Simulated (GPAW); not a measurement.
# AlN: converging an optical spectrum

Aim: the k-mesh of the sum at mesh points that the static response and the spectrum of AlN need.

Calculated with GPAW 26.7.0; DFT, PBE, plane-wave PAW (GPAW data sets), scalar-relativistic, RPA, optical limit.

Most raw output is cut from this account.

The database entry behind the starting cell differs from later determinations by our own check (inner coordinate u about 0.002 short), so it need not match the best structure at ambient conditions.

## (1) The structure

It takes space group P6_3mc (No. 186, hexagonal). The conventional cell has a = 3.113 Å, b = 3.113 Å, c = 4.981 Å, α = 90.00°, β = 90.00°, γ = 120.00°. Al has 4 N at 1.89 Å nearest. N has 4 Al at 1.89 Å nearest. Farther neighbours and most contacts between anions are not listed.

## (2) Ground state

First the ground state: is it a metal or has it a gap?

File gs.py:

```python
from ase import Atoms
from ase.dft.bandgap import bandgap
from gpaw import GPAW, PW, FermiDirac

atoms = Atoms(['Al', 'Al', 'N', 'N'],
              cell=[[3.113000000011, 0.000000000000, 0.000000000000],
                    [-1.556500000006, 2.695937081990, 0.000000000000],
                    [0.000000000000, 0.000000000000, 4.981000000000]],
              scaled_positions=[[0.666666666667, 0.333333333333, 0.500000000000],
                                [0.333333333333, 0.666666666667, 0.000000000000],
                                [0.666666666667, 0.333333333333, 0.880000000000],
                                [0.333333333333, 0.666666666667, 0.380000000000]],
              pbc=[True, True, True])
atoms.calc = GPAW(mode=PW(550), xc='PBE', kpts={'size': (9, 9, 5), 'gamma': True},
                  occupations=FermiDirac(0.05), maxiter=150, txt='gs.txt')
print('energy (eV)', atoms.get_potential_energy())
print('Fermi level (eV)', atoms.calc.get_fermi_level())
print('valence electrons', atoms.calc.get_number_of_electrons())
print('gap (eV)', bandgap(atoms.calc, output=None)[0])
print('direct gap (eV)', bandgap(atoms.calc, direct=True, output=None)[0])
atoms.calc.write('gs.gpw')
```

Started as:

```bash
OMP_NUM_THREADS=1 python gs.py
```

The job ended after 14 s (1 thread of Arm Neoverse V2, shared host; peak memory 0.16 GiB).

There is a gap, 4.17 eV on this mesh (points off the mesh can give less), so no carriers' term is needed.

## (3) Bands for the response

The response needs many more empty bands than the density does.

File nscf.py:

```python
from ase.dft.bandgap import bandgap
from gpaw import GPAW, FermiDirac

calc = GPAW('gs.gpw').fixed_density(kpts={'size': (12, 12, 7), 'gamma': True}, nbands=39, convergence={'bands': 33},
                                    occupations=FermiDirac(0.001), txt='nscf.txt')
print('gap (eV)', bandgap(calc, output=None)[0])
print('direct gap (eV)', bandgap(calc, direct=True, output=None)[0])
print('top band over the Fermi level (eV)', min(calc.get_eigenvalues(kpt=k)[32] for k in range(len(calc.get_ibz_k_points()))) - calc.get_fermi_level())
calc.write('full.gpw', mode='all')
```

Started as:

```bash
OMP_NUM_THREADS=1 python nscf.py
```

The job ended after 1.9 min (1 thread; peak memory 0.26 GiB).

## (4) Dielectric function, RPA

Transitions between filled and empty bands, summed over the zone, give the optical response, so mesh, band count and broadening shape it.

The induced potential is part of this response.

File df.py:

```python
from gpaw.response.df import DielectricFunction

df = DielectricFunction('full.gpw', frequencies={'type': 'nonlinear', 'domega0': 0.03, 'omega2': 8},
                        ecut=70,
                        eta=0.12,
                        nbands=33,
                        txt='df.txt')
for direction in ['x', 'z']:
    df.get_dielectric_function(xc='RPA', direction=direction, filename=f'df_{direction}.csv')
```

Started as:

```bash
OMP_NUM_THREADS=1 python df.py
```

It took 12 s on 1 thread; peak memory 0.27 GiB.

The Im ε has structure finer than the step of the table below, so its rows give means over 0.5 eV, whole bins alone (the curve runs from 0 to 14.0 eV). Peaks (eV: height): E ∥ x 7.97: 8.45, 8.58: 6.49; E ∥ z 6.71: 8.88, 8.77: 4.65, 9.68: 5.68, 11.87: 5.23.

Values under the direct gap are tails of Lorentzian lines. Im ε against photon energy; means over each step:

| photon energy (eV) | E ∥ x | E ∥ z |
| --- | --- | --- |
| 0.5 | 0.00539 | 0.00639 |
| 1.0 | 0.0111 | 0.0132 |
| 1.5 | 0.0175 | 0.0210 |
| 2.0 | 0.0252 | 0.0304 |
| 2.5 | 0.0351 | 0.0428 |
| 3.0 | 0.0489 | 0.0610 |
| 3.5 | 0.0718 | 0.0942 |
| 4.0 | 0.139 | 0.244 |
| 4.5 | 0.433 | 0.701 |
| 5.0 | 1.00 | 1.03 |
| 5.5 | 1.12 | 1.66 |
| 6.0 | 2.31 | 3.55 |
| 6.5 | 4.09 | 7.56 |
| 7.0 | 5.77 | 8.02 |
| 7.5 | 6.67 | 7.26 |
| 8.0 | 7.61 | 5.19 |
| 8.5 | 6.07 | 3.46 |
| 9.0 | 4.95 | 3.71 |
| 9.5 | 4.01 | 5.12 |
| 10.0 | 3.72 | 4.81 |
| 10.5 | 3.85 | 3.94 |
| 11.0 | 3.94 | 3.26 |
| 11.5 | 3.56 | 3.45 |
| 12.0 | 4.06 | 4.83 |
| 12.5 | 4.24 | 4.25 |
| 13.0 | 4.16 | 4.17 |
| 13.5 | 3.59 | 3.09 |

## (5) K-mesh of the sum at mesh points

A plain sum over mesh points converges slowly, because sharp features of the joint density of states are sampled at few places.

df.py: that of step 4 with these lines changed.

```diff
@@ -7,3 +7,3 @@
                         txt='df.txt')
-for direction in ['x', 'z']:
+for direction in ['x']:
     df.get_dielectric_function(xc='RPA', direction=direction, filename=f'df_{direction}.csv')
```

Each run of this series follows a band step on its own mesh, and only the first axis is run.

| k-mesh of the sum at mesh points | electronic dielectric constant ε∞ along x | against the last (%) | curve against the last (%) | time | memory (GiB) |
| --- | --- | --- | --- | --- | --- |
| 6×6×3 | 4.293 | +1.30 | 18.3 | 22 s | 0.26 |
| 6×6×4 | 4.294 | +1.32 | 16.1 | 33 s | 0.26 |
| 9×9×4 | 4.241 | +0.08 | 8.5 | 53 s | 0.26 |
| 9×9×5 | 4.24 | +0.06 | 10.8 | 58 s | 0.26 |
| 12×12×6 | 4.238 | +0.00 | 8.3 | 2 min | 0.27 |
| 12×12×7 | 4.238 | +0.00 | 7.6 | 2.1 min | 0.27 |
| 15×15×8 | 4.237 | +0.00 | 0.0 | 3.7 min | 0.28 |

The curve's departure is the area between Im ε of a run and of the last, over the area under the last, as far as both reach. Times are for 1 thread of Arm Neoverse V2, shared host, the bands' step included.

The Im ε has structure finer than the step of the table below, so its rows give means over 0.5 eV, whole bins alone (the curve runs from 0 to 14.0 eV). Peaks (eV: height): 6×6×3 6.02: 4.29, 7.55: 8.81, 8.03: 10.1, 8.52: 6.62, 9.96: 5.30, 13.17: 5.16, 13.77: 5.02; 9×9×5 7.44: 8.62, 8.27: 7.56, 9.02: 6.33, 10.24: 4.24, 12.75: 4.36; 15×15×8 7.79: 7.93.

The runs together. The Im ε by photon energy; means over each step:

| photon energy (eV) | 6×6×3 | 9×9×5 | 15×15×8 |
| --- | --- | --- | --- |
| 0.5 | 0.00574 | 0.00542 | 0.00539 |
| 1.0 | 0.0119 | 0.0112 | 0.0111 |
| 1.5 | 0.0189 | 0.0176 | 0.0175 |
| 2.0 | 0.0275 | 0.0254 | 0.0252 |
| 2.5 | 0.0391 | 0.0354 | 0.0350 |
| 3.0 | 0.0572 | 0.0496 | 0.0488 |
| 3.5 | 0.0962 | 0.0743 | 0.0714 |
| 4.0 | 0.368 | 0.174 | 0.132 |
| 4.5 | 0.967 | 0.410 | 0.460 |
| 5.0 | 0.313 | 0.974 | 0.877 |
| 5.5 | 1.19 | 1.34 | 1.31 |
| 6.0 | 3.17 | 2.06 | 2.28 |
| 6.5 | 3.86 | 4.25 | 4.06 |
| 7.0 | 5.30 | 5.29 | 5.57 |
| 7.5 | 7.82 | 7.45 | 7.06 |
| 8.0 | 7.92 | 7.03 | 7.18 |
| 8.5 | 5.52 | 5.72 | 6.27 |
| 9.0 | 4.16 | 5.66 | 4.94 |
| 9.5 | 3.39 | 3.74 | 4.11 |
| 10.0 | 4.77 | 3.96 | 3.65 |
| 10.5 | 3.48 | 3.72 | 3.87 |
| 11.0 | 4.08 | 3.87 | 3.91 |
| 11.5 | 3.75 | 3.59 | 3.59 |
| 12.0 | 3.67 | 4.11 | 4.05 |
| 12.5 | 4.20 | 4.24 | 4.24 |
| 13.0 | 4.43 | 4.04 | 4.12 |
| 13.5 | 4.21 | 3.61 | 3.72 |

From 9×9×4 on, the result stays within 1 % of the last run, at 24 % of its time. The curve still moves by 8 % between the last two runs.

## (6) Summary of results

* k-mesh of the sum at mesh points: 9×9×4 (4.241, 53 s)

**Reading.** Settings that hold the static response within 1 %: k-mesh of the sum at mesh points: 9×9×4. The cheapest run is off by 1.3 %. The other settings weren't varied here. Convergence concerns the numerics only. Excitons and phonon-assisted transitions are missing; PBE gaps are as a rule too small, which pulls the onset down and ε∞ up. The sum runs over mesh points, so small or evenly spaced maxima can still be ripples of the mesh.

[Machine, clock and banner lines and Python warnings are left out of the logs.]

[Logs are printed without paths, hosts, clocks, repeated set-up lines and the standing remarks that a program may print on its own settings, such as how far it seeks lower states.]

[Hosts, paths, dates, database ids (printed as entryN), source tags and the programs' standing remarks are cut or masked in the printed files.]
